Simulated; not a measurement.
## The vacancy V_O in Al2O3 (R-3c) at charge +1

One charge state (+1) of a vacancy in Al2O3 (R-3c), run in a cell of 80 host atoms with 1 O taken out.

Program: an electronic-structure code. Level of theory: plane-wave PAW DFT, PBEsol; relaxation and single points of a defect supercell at fixed charge in a uniform background. Results are calculated unless marked as measured.

## (1) The structure

The cell holds 79 atoms: 32 Al and 47 O. Cell: a = 10.124 Å, b = 10.124 Å, c = 10.124 Å, α = 55.3°, β = 55.3°, γ = 55.3°. It derives from Al2O3 (space group R-3c). Nearest the centre at fractional (0.625, 0.278, 0.472): Al41 at 1.83 Å, Al2 at 1.83 Å, Al52 at 1.94 Å, Al53 at 1.94 Å, O16 at 2.49 Å, O79 at 2.49 Å, O57 at 2.58 Å, O18 at 2.58 Å. The cell carries charge +1.

Screening for the image-charge correction: ε∞ = (3.29, 3.29, 3.26), ε0 = (9.66, 9.66, 11.75), from a response run on this crystal (DFPT, PBEsol) at that run's own cell.

The relaxed host is scaled by −1.5 % along all axes; the dielectric constants are those of the unstrained host.

The cell's shortest repeat is 9.4 Å.

Spin is on, and the cell's moment is fixed at 1 μB.

## (2) Geometry, PBEsol

Each atom starts 0.05 Å or so off its site in a random direction: a symmetric start keeps its symmetry, and would miss off-centre moves and Jahn–Teller distortions. Forces are taken at one point at (¼, ¼, ¼). The cell holds 1 electron fewer than the neutral one, with a uniform background that keeps it neutral on the whole. The electron count is odd, so at least one spin is unpaired; this run locks the moment at 1 μB.

Input file qp1_M1.relax/input.yaml:

```yaml
crystal:
  lattice:
    - [4.70170575, 2.71453108, 8.54511639]
    - [-4.70170575, 2.71453108, 8.54511639]
    - [0.0, -5.42906216, 8.54511639]
  atoms:
    - { symbol: Al, position: [0.3239766, 0.3239766, 0.3239766] }
    - { symbol: Al, position: [0.4260234, 0.4260234, 0.4260234] }
    - { symbol: Al, position: [0.0739766, 0.0739766, 0.0739766] }
    - { symbol: Al, position: [0.1760234, 0.1760234, 0.1760234] }
    - { symbol: O, position: [0.22208415, 0.02791585, 0.375] }
    - { symbol: O, position: [0.47208415, 0.125, 0.27791585] }
    - { symbol: O, position: [0.02791585, 0.375, 0.22208415] }
    - { symbol: O, position: [0.375, 0.22208415, 0.02791585] }
    - { symbol: O, position: [0.125, 0.27791585, 0.47208415] }
    - { symbol: O, position: [0.27791585, 0.47208415, 0.125] }
    - { symbol: Al, position: [0.3239766, 0.3239766, 0.8239766] }
    - { symbol: Al, position: [0.4260234, 0.4260234, 0.9260234] }
    - { symbol: Al, position: [0.0739766, 0.0739766, 0.5739766] }
    - { symbol: Al, position: [0.1760234, 0.1760234, 0.6760234] }
    - { symbol: O, position: [0.22208415, 0.02791585, 0.875] }
    - { symbol: O, position: [0.47208415, 0.125, 0.77791585] }
    - { symbol: O, position: [0.02791585, 0.375, 0.72208415] }
    - { symbol: O, position: [0.375, 0.22208415, 0.52791585] }
    - { symbol: O, position: [0.125, 0.27791585, 0.97208415] }
    - { symbol: O, position: [0.27791585, 0.47208415, 0.625] }
    - { symbol: Al, position: [0.3239766, 0.8239766, 0.3239766] }
    - { symbol: Al, position: [0.4260234, 0.9260234, 0.4260234] }
    - { symbol: Al, position: [0.0739766, 0.5739766, 0.0739766] }
    - { symbol: Al, position: [0.1760234, 0.6760234, 0.1760234] }
    - { symbol: O, position: [0.22208415, 0.52791585, 0.375] }
    - { symbol: O, position: [0.47208415, 0.625, 0.27791585] }
    - { symbol: O, position: [0.02791585, 0.875, 0.22208415] }
    - { symbol: O, position: [0.375, 0.72208415, 0.02791585] }
    - { symbol: O, position: [0.125, 0.77791585, 0.47208415] }
    - { symbol: O, position: [0.27791585, 0.97208415, 0.125] }
    - { symbol: Al, position: [0.3239766, 0.8239766, 0.8239766] }
    - { symbol: Al, position: [0.4260234, 0.9260234, 0.9260234] }
    - { symbol: Al, position: [0.0739766, 0.5739766, 0.5739766] }
    - { symbol: Al, position: [0.1760234, 0.6760234, 0.6760234] }
    - { symbol: O, position: [0.22208415, 0.52791585, 0.875] }
    - { symbol: O, position: [0.47208415, 0.625, 0.77791585] }
    - { symbol: O, position: [0.02791585, 0.875, 0.72208415] }
    - { symbol: O, position: [0.375, 0.72208415, 0.52791585] }
    - { symbol: O, position: [0.125, 0.77791585, 0.97208415] }
    - { symbol: O, position: [0.27791585, 0.97208415, 0.625] }
    - { symbol: Al, position: [0.8239766, 0.3239766, 0.3239766] }
    - { symbol: Al, position: [0.9260234, 0.4260234, 0.4260234] }
    - { symbol: Al, position: [0.5739766, 0.0739766, 0.0739766] }
    - { symbol: Al, position: [0.6760234, 0.1760234, 0.1760234] }
    - { symbol: O, position: [0.72208415, 0.02791585, 0.375] }
    - { symbol: O, position: [0.97208415, 0.125, 0.27791585] }
    - { symbol: O, position: [0.52791585, 0.375, 0.22208415] }
    - { symbol: O, position: [0.875, 0.22208415, 0.02791585] }
    - { symbol: O, position: [0.77791585, 0.47208415, 0.125] }
    - { symbol: Al, position: [0.8239766, 0.3239766, 0.8239766] }
    - { symbol: Al, position: [0.9260234, 0.4260234, 0.9260234] }
    - { symbol: Al, position: [0.5739766, 0.0739766, 0.5739766] }
    - { symbol: Al, position: [0.6760234, 0.1760234, 0.6760234] }
    - { symbol: O, position: [0.72208415, 0.02791585, 0.875] }
    - { symbol: O, position: [0.97208415, 0.125, 0.77791585] }
    - { symbol: O, position: [0.52791585, 0.375, 0.72208415] }
    - { symbol: O, position: [0.875, 0.22208415, 0.52791585] }
    - { symbol: O, position: [0.625, 0.27791585, 0.97208415] }
    - { symbol: O, position: [0.77791585, 0.47208415, 0.625] }
    - { symbol: Al, position: [0.8239766, 0.8239766, 0.3239766] }
    - { symbol: Al, position: [0.9260234, 0.9260234, 0.4260234] }
    - { symbol: Al, position: [0.5739766, 0.5739766, 0.0739766] }
    - { symbol: Al, position: [0.6760234, 0.6760234, 0.1760234] }
    - { symbol: O, position: [0.72208415, 0.52791585, 0.375] }
    - { symbol: O, position: [0.97208415, 0.625, 0.27791585] }
    - { symbol: O, position: [0.52791585, 0.875, 0.22208415] }
    - { symbol: O, position: [0.875, 0.72208415, 0.02791585] }
    - { symbol: O, position: [0.625, 0.77791585, 0.47208415] }
    - { symbol: O, position: [0.77791585, 0.97208415, 0.125] }
    - { symbol: Al, position: [0.8239766, 0.8239766, 0.8239766] }
    - { symbol: Al, position: [0.9260234, 0.9260234, 0.9260234] }
    - { symbol: Al, position: [0.5739766, 0.5739766, 0.5739766] }
    - { symbol: Al, position: [0.6760234, 0.6760234, 0.6760234] }
    - { symbol: O, position: [0.72208415, 0.52791585, 0.875] }
    - { symbol: O, position: [0.97208415, 0.625, 0.77791585] }
    - { symbol: O, position: [0.52791585, 0.875, 0.72208415] }
    - { symbol: O, position: [0.875, 0.72208415, 0.52791585] }
    - { symbol: O, position: [0.625, 0.77791585, 0.97208415] }
    - { symbol: O, position: [0.77791585, 0.97208415, 0.625] }
  host:
    repeats: [2, 2, 2]
    atoms:
      - { symbol: Al, position: [0.6479532, 0.6479532, 0.6479532] }
      - { symbol: Al, position: [0.8520468, 0.8520468, 0.8520468] }
      # ... 8 more atoms of the perfect host
total_charge: 1
basis:
  ecutwfc: 420
  xc_grid: 2
hamiltonian:
  xc: pbesol
  pseudopotentials: { kind: paw, paw: { folder: soft_1 }, xc_functional: pbe }
kpoints:
  mp_grid: { grid: [1, 1, 1], shift: [0.25, 0.25, 0.25] }
magnetization:
  spin_polarized: true
  initial_magnetization: 1
  spin_locking: { lock_magnetization: hard }
scf:
  occupations: { method: fixed }
  max_iter: 60
output:
  forces: true
  charged_corrections:
    epsilon: [3.29, 3.29, 3.26]
    static_epsilon: [9.66, 9.66, 11.75]
    defect_position: [0.625, 0.277916, 0.472084]
relax:
  f_tol: 0.02
  max_steps: 80
  random_displacement: { amplitude: 0.05, seed: 178 }
checkpoint:
  write: "../qp1_M1.relax.run"
  compress: false
  write_wavefunctions: true
  write_every: 100000
```

Command:

```
> dft run input.yaml --threads 4 --pin off --max-ram 7536MiB --backend cpu --events-out ev --progress --plain --runs-dir out
```

Numbers of over 12 decimals in the logs are rounded to 6 here.

What it wrote:

```text
[... repeated set-up lines and file paths are left out, and long positions are rounded to six places ...]
Engine: dft, x86_64-unknown-linux-gnu
Pseudopotentials: kind: paw
Pseudopotential: Al, paw, valence charge 3, recommended cutoff 420 eV (normal), soft_1/Al.paw
Pseudopotential: O, paw, valence charge 6, recommended cutoff 420 eV (normal), soft_1/O.paw
Functional definition: PBEsol
  exchange = pbesol_x
  correlation = pbesol_c
Crystal: 79 atoms, lattice volume = 654.364 Å³
Basis set: ecut = 420 eV, 12761 PW (Γ), exchange–correlation on 144×144×144 points (8 copies of the dense FFT grid, shifted against one another)
Bands: 268, of which v1, the nominal top of the filled ones, is band 189 counted from 1 (188 counted from 0)
Symmetry: 1 space group operations
k-points: 1
Non-local potential: Al, projectors of the file, l = 0: 2, l = 1: 2, l = 2: 1
Non-local potential: O, projectors of the file, l = 0: 2, l = 1: 2, l = 2: 1
PAW form: soft (Blöchl's): semilocal exchange-correlation on the pseudo side does not see the compensation charge
PAW frozen core: Al, regenerated for the run's functional, and the local potential with it (the file was generated under x = pbe(κ = 0.804, μ = 0.219515), c = pbe(β = 0.066725))
PAW frozen core: O, regenerated for the run's functional, and the local potential with it (the file was generated under x = pbe(κ = 0.804, μ = 0.219515), c = pbe(β = 0.066725))
PAW one-centre angular grid: Al, 110 points (default); XC on 64 Gauss nodes
PAW one-centre angular grid: O, 110 points (default); XC on 64 Gauss nodes
Initial density: superposition of atomic densities (chi_scale 0.1, normalization cell, long waves kept (reshape's long-wave potential 0.21 eV rms))
Starting moments: Σ|m| = 1 μB on 79 of 79 sites
Initial wavefunctions: pseudopotential atomic-orbital guess
Functional: x = pbesol(κ = 0.804, μ = 0.123457), c = pbesol(β = 0.046)
SCF iter   1: F=—  HF=-43302.896112 eV  |F-HF|=—  |Δ(HF+E_count)|=         —  Δρ=6.57e-2 (↑6.46e-2 ↓6.57e-2)  dr2=1.04e2  dr2_m=9.59e-2  M=1.000 μB ∫|m|=1.017 μB  β_m=0.30  ethr=3.10e-3  ⟨swp⟩=5.0  Hψ=1646  notcnv=0  defer=150
preconditioner: auto → Resta (q_TF=auto, 2.489 Å⁻¹)  ε∞=3.3  [insulator: Δε(μ)=3.315 eV  Ē_g=18.763 eV  n_scr=168 (ndim 8)  ℏωp=28.2 eV  f_vac=0.000  ε∞_Penn≈3.3]
spin=Collinear: Resta preconditioning applied to the charge; magnetization (m = ρ↑ − ρ↓) channel mixes plain (no charge-response kernel on spin).
SCF iter   2: F=—  HF=-43279.929080 eV  |F-HF|=—  |Δ(HF+E_count)|=    2.30e1  Δρ=3.15e-2 (↑3.08e-2 ↓3.15e-2)  dr2=2.55e1  dr2_m=4.84e-2  M=1.000 μB ∫|m|=1.014 μB  β_m=0.43  ethr=3.10e-3  ⟨swp⟩=2.5  Hψ=915  notcnv=0  defer=152
SCF iter   3: F=—  HF=-43272.858165 eV  |F-HF|=—  |Δ(HF+E_count)|=    7.07e0  Δρ=1.30e-2 (↑1.28e-2 ↓1.30e-2)  dr2=2.13e0  dr2_m=7.77e-3  M=1.000 μB ∫|m|=1.045 μB  β_m=0.70  ethr=3.10e-3  ⟨swp⟩=2.0  Hψ=803  notcnv=0  defer=153
SCF iter   4: F=—  HF=-43272.435973 eV  |F-HF|=—  |Δ(HF+E_count)|=   4.22e-1  Δρ=1.05e-3 (↑1.05e-3 ↓9.74e-4)  dr2=1.89e-2  dr2_m=9.57e-5  M=1.000 μB ∫|m|=1.042 μB  β_m=0.74  ethr=5.64e-4  ⟨swp⟩=2.0  Hψ=557  notcnv=0  defer=155
SCF iter   5: F=—  HF=-43272.440692 eV  |F-HF|=—  |Δ(HF+E_count)|=   4.72e-3  Δρ=4.35e-4 (↑4.35e-4 ↓4.31e-4)  dr2=3.31e-3  dr2_m=1.55e-5  M=1.000 μB ∫|m|=1.033 μB  β_m=0.75  ethr=5.00e-6  ⟨swp⟩=2.5  Hψ=766  notcnv=0  defer=155
SCF iter   6: F=—  HF=-43272.441718 eV  |F-HF|=—  |Δ(HF+E_count)|=   1.03e-3  Δρ=2.00e-4 (↑2.00e-4 ↓1.91e-4)  dr2=7.43e-4  dr2_m=2.95e-6  M=1.000 μB ∫|m|=1.032 μB  β_m=0.76  ethr=8.79e-7  ⟨swp⟩=2.0  Hψ=840  notcnv=0  defer=155
SCF iter   7: F=—  HF=-43272.441811 eV  |F-HF|=—  |Δ(HF+E_count)|=   9.29e-5  Δρ=5.24e-5 (↑5.24e-5 ↓5.02e-5)  dr2=6.06e-5  dr2_m=3.27e-7  M=1.000 μB ∫|m|=1.031 μB  β_m=0.85  ethr=1.97e-7  ⟨swp⟩=2.0  Hψ=670  notcnv=0  defer=155
SCF iter   8: F=—  HF=-43272.441846 eV  |F-HF|=—  |Δ(HF+E_count)|=   3.45e-5  Δρ=3.03e-5 (↑2.88e-5 ↓3.03e-5)  dr2=1.65e-5  dr2_m=1.75e-8  M=1.000 μB ∫|m|=1.031 μB  β_m=0.70  ethr=2.65e-9  ⟨swp⟩=4.0  Hψ=1504  notcnv=0
SCF iter   9: F=-43272.441844 eV  HF=-43272.441844 eV  |F-HF|=1.89e-7  |Δ(HF+E_count)|=   1.58e-6  Δρ=4.64e-6 (↑4.64e-6 ↓4.19e-6)  dr2=3.05e-7  dr2_m=3.85e-9  M=1.000 μB ∫|m|=1.030 μB  ethr=2.65e-9  ⟨swp⟩=3.0  Hψ=1204  notcnv=0
SCF 1 converged in 9 iterations: F = -43272.441844 eV  dr2 = 3.05e-7
  greatest PAW one-centre occupation: 0.861 electrons in one spin orbital (limit 2), on the O atom at site 15 (counted from 0), in its partial waves of l = 0
relax step   1: F+E_penalty+E_count = -43272.44184438 eV  Δ(F+E_penalty+E_count) = +0.000e0 eV  max|allowed force component| = 2.658e0 eV/Å  Δτ_max = 0.0000 Å  (9 SCF iters, dr2 threshold 1.00e-5 eV, accepted)
[... the SCF cycles and remarks between the steps are left out from here to the last step ...]
relax step   2: F+E_penalty+E_count = -43274.51511782 eV  Δ(F+E_penalty+E_count) = -2.073e0 eV  max|allowed force component| = 1.580e0 eV/Å  Δτ_max = 0.0774 Å  (5 SCF iters, dr2 threshold 1.00e-4 eV, accepted)
relax step   3: F+E_penalty+E_count = -43275.59225596 eV  Δ(F+E_penalty+E_count) = -1.077e0 eV  max|allowed force component| = 1.201e-1 eV/Å  Δτ_max = 0.0730 Å  (6 SCF iters, dr2 threshold 1.00e-4 eV, accepted)
relax step   4: F+E_penalty+E_count = -43275.59702851 eV  Δ(F+E_penalty+E_count) = -4.773e-3 eV  max|allowed force component| = 2.122e-2 eV/Å  Δτ_max = 0.0120 Å  (6 SCF iters, dr2 threshold 9.01e-7 eV, accepted)
SCF iter   1: F=—  HF=-43275.596695 eV  |F-HF|=—  |Δ(HF+E_count)|=         —  Δρ=5.04e-5 (↑5.04e-5 ↓5.02e-5)  dr2=5.73e-5  dr2_m=1.09e-6  M=1.000 μB ∫|m|=1.026 μB  β_m=0.30  ethr=1.66e-7  ⟨swp⟩=4.0  Hψ=1050  notcnv=0  defer=155
SCF iter   2: F=—  HF=-43275.597154 eV  |F-HF|=—  |Δ(HF+E_count)|=   4.59e-4  Δρ=3.55e-5 (↑3.55e-5 ↓3.47e-5)  dr2=2.70e-5  dr2_m=6.58e-7  M=1.000 μB ∫|m|=1.026 μB  β_m=0.62  ethr=1.52e-8  ⟨swp⟩=1.0  Hψ=552  notcnv=0  defer=148
SCF iter   3: F=—  HF=-43275.597148 eV  |F-HF|=—  |Δ(HF+E_count)|=   6.07e-6  Δρ=6.85e-6 (↑6.85e-6 ↓5.73e-6)  dr2=6.78e-7  dr2_m=2.43e-8  M=1.000 μB ∫|m|=1.026 μB  β_m=0.65  ethr=7.15e-9  ⟨swp⟩=2.0  Hψ=671  notcnv=0  defer=149
SCF iter   4: F=—  HF=-43275.597148 eV  |F-HF|=—  |Δ(HF+E_count)|=   4.26e-8  Δρ=2.60e-6 (↑2.60e-6 ↓2.22e-6)  dr2=1.19e-7  dr2_m=2.23e-9  M=1.000 μB ∫|m|=1.026 μB  β_m=0.75  ethr=2.65e-11  ⟨swp⟩=4.0  Hψ=1375  notcnv=0
SCF iter   5: F=-43275.597148 eV  HF=-43275.597148 eV  |F-HF|=4.37e-11  |Δ(HF+E_count)|=   9.39e-9  Δρ=5.37e-7 (↑4.73e-7 ↓5.37e-7)  dr2=4.35e-9  dr2_m=1.62e-10  M=1.000 μB ∫|m|=1.026 μB  ethr=2.65e-11  ⟨swp⟩=3.0  Hψ=1182  notcnv=0
SCF 5 converged in 5 iterations: F = -43275.597148 eV  dr2 = 4.35e-9
relax step   5: F+E_penalty+E_count = -43275.59714768 eV  Δ(F+E_penalty+E_count) = -1.192e-4 eV  max|allowed force component| = 1.721e-3 eV/Å  Δτ_max = 0.0026 Å  (5 SCF iters, accepted)
NSCF: frozen V_eff on 1 k-points
the band table was solved once a step of the walk had ended and its energy, with any forces and stress, was formed, with the checks that follow a solve (2788 applications of the Hamiltonian). They found nothing against the state; [...]
SCF converged after 5 iterations
Magnetization: 1.0000 μB (189.0000 up, 188.0000 down)
Absolute magnetization: 1.0288 μB (∫|ρ↑−ρ↓|, with the PAW one-centre terms)
Spin contamination: 0.0019 ħ² per cell (⟨S²⟩ above its minimum at these occupations)
Per-site moments (μB) at R_I (Å): [(0.000148489, 0.751443), (0.019025, 0.749293), (0.000144944, 0.754163), [... 76 left out ...]
Free energy (F): -43275.597148 eV
Harris-Foulkes:  -43275.597148 eV  (|F-HF|=4.37e-11)
Internal energy: -43275.597148 eV  (E = F + TS)
E sigma→0 (E₀):  -43275.597148 eV
Fermi energy:    10.258936 (↑ 10.258936, ↓ 7.907796) eV
--- Per-component energies (eV) ---
  E_band       = 574.100734
  E_kinetic    = 8976.276539
  E_local      = -15444.794656  (includes V_loc(G=0)·N_el)
  E_nonlocal   = 2789.633940
  E_hartree    = 5892.434315
  E_xc         = -4617.532202
  E_vxc        = -5333.689429  (∫ρ·V_xc dr)
  E_paw        = -22035.577426  (= ΣΔE_a)
  E_vpaw       = -2198.230495  (= ΣTr[D̂ρ^β])
  E_aug_tail   = 0.037428  (compensation charges beyond the density's cutoff)
  E_ewald      = -18838.346067
  E_core_change = 2.270982  (= ΣΔE_core)
  E_smearing   = -0.000000  (= −TS)
  E_closure    = -0.000000  (closes the sum)
  E_deformation_potential = 19.268504  (in the stress; not in F)
  Σ components = -43275.597148   (vs F -43275.597148, Δ=0.00e0)
--- Forces (eV/Å), atoms counted from 1 ---
  atom   1  Al     0.00021407     0.00019642     0.00046433
  atom   2  Al     0.00074795     0.00137701     0.00043540
  [... 13 atoms left out ...]
  atom  16  O     -0.00113360     0.00064857    -0.00016008
  [... 1 atom left out ...]
  atom  18  O      0.00006983     0.00008684    -0.00007916
  [... 22 atoms left out ...]
  atom  41  Al    -0.00058582    -0.00156967    -0.00172120
  [... 10 atoms left out ...]
  atom  52  Al    -0.00011440     0.00027329     0.00005696
  atom  53  Al     0.00045997     0.00158288    -0.00055105
  [... 2 atoms left out ...]
  atom  56  O     -0.00016520    -0.00003894    -0.00009159
  atom  57  O      0.00050983     0.00037603     0.00144504
  [... 6 atoms left out ...]
  atom  64  O     -0.00016536    -0.00031401     0.00071393
  [... 14 atoms left out ...]
  atom  79  O      0.00048068    -0.00020303     0.00014597
  max |Σ_I F_I| component: 4.26e-5 eV/Å
--- Charged-cell corrections in eV (Makov–Payne, q = +1.000 e, ε = [9.660, 9.660, 11.750]) ---
  F (periodic)     = -43275.597148  (uncorrected; the corrections below are reported, never added to it)
  E_corr1          = +0.232284  (monopole, q²α_M/2ε̄L, of the cell on which ε is isotropic)
  F Makov-Payne    = -43275.364864  (F + E_corr1; no measured alignment; for a localised charge, not one spread in a band: unchecked)
  no potential alignment in this run, which stands beside a crystal: run the host's input off dft write-host-input, and read the two finished runs by dft place-levels (neither reads a slab, a wire or a sheet, whose cell leaves a vacuum)
--- Band table (eV) ---
  k-point 0 ↑: bands = ["-11.3818", "-10.8395", "-10.4087", "-10.3634", [... 260 left out ...] "21.2361", "21.3340", "21.4256", "21.4532"]
  k-point 0 ↓: bands = ["-11.3738", "-10.8309", "-10.3984", "-10.3503", [... 260 left out ...] "21.2604", "21.3606", "21.4465", "21.4739"]
--- Relaxed structure (5 steps of the walk, 5 accepted, 0 SCFs on fresh bases) ---
  F+E_penalty+E_count = -43275.59714768 eV   max|allowed force component| = 1.721e-3 eV/Å
  atoms:
    - { symbol: Al, position: [0.323032, 0.322976, 0.323263] }
    - { symbol: Al, position: [0.417719, 0.430988, 0.423503] }
    [... 13 atoms left out ...]
    - { symbol: O, position: [0.475320, 0.127921, 0.770431] }
    [... 1 atom left out ...]
    - { symbol: O, position: [0.377847, 0.221855, 0.527896] }
    [... 22 atoms left out ...]
    - { symbol: Al, position: [0.831834, 0.326328, 0.318810] }
    [... 10 atoms left out ...]
    - { symbol: Al, position: [0.571049, 0.063803, 0.579631] }
    - { symbol: Al, position: [0.678480, 0.170185, 0.686020] }
    [... 2 atoms left out ...]
    - { symbol: O, position: [0.529755, 0.373415, 0.717278] }
    - { symbol: O, position: [0.871680, 0.221922, 0.527956] }
    [... 6 atoms left out ...]
    - { symbol: O, position: [0.720600, 0.525079, 0.375740] }
    [... 14 atoms left out ...]
    - { symbol: O, position: [0.774216, 0.979399, 0.621881] }
```

Wall time 34 s (4 threads of Intel Xeon 6975P-C (Granite Rapids), shared host); peak memory 2.2 GiB.

Step by step:

| step | energy less that of the first step (eV) | largest force component (eV/Å) |
| --- | --- | --- |
| 1 | 0.0000 | 2.6581 |
| 2 | -2.0733 | 1.5800 |
| 3 | -3.1504 | 0.1201 |
| 4 | -3.1552 | 0.0212 |
| 5 | -3.1553 | 0.0017 |

The atoms that moved most (Å, from the sites as typed, ahead of the random displacement, the mean shift of all atoms taken out):

| atom | dx | dy | dz | length |
| --- | --- | --- | --- | --- |
| Al53 | 0.038 | -0.060 | 0.060 | 0.093 |
| Al52 | 0.033 | -0.062 | -0.060 | 0.093 |
| Al41 | 0.025 | 0.060 | 0.047 | 0.080 |
| Al2 | -0.064 | 0.008 | -0.047 | 0.079 |
| O79 | -0.053 | 0.031 | 0.008 | 0.062 |
| O16 | 0.000 | 0.061 | -0.008 | 0.062 |
| O56 | 0.015 | 0.031 | -0.035 | 0.049 |
| O45 | -0.034 | 0.003 | 0.035 | 0.049 |

The largest force component ends at 0.0017 eV/Å, within the tolerance of 0.02 eV/Å. The energy fell by 3.16 eV, counted from the randomly displaced start.

Neighbours of the ideal centre at the end:

| atom | distance (Å) |
| --- | --- |
| Al41 | 1.908 |
| Al2 | 1.912 |
| Al53 | 2.037 |
| Al52 | 2.042 |
| O79 | 2.432 |
| O16 | 2.433 |
| O57 | 2.551 |
| O18 | 2.558 |

(Part 1 of 2 ends here.)

[Logs are printed without paths, hosts, clocks, repeated set-up lines and the standing remarks that a program may print on its own settings, such as how far it seeks lower states.]

[Hosts, paths, dates, database ids (printed as entryN), source tags and the programs' standing remarks are cut or masked in the printed files.]

[A defect's name tells the site on which it was built; relaxed atoms can leave that site.]

[For some hosts the program warned that the k-mesh of the response run may be too coarse for force constants and the static dielectric constant; such warnings are not shown here.]
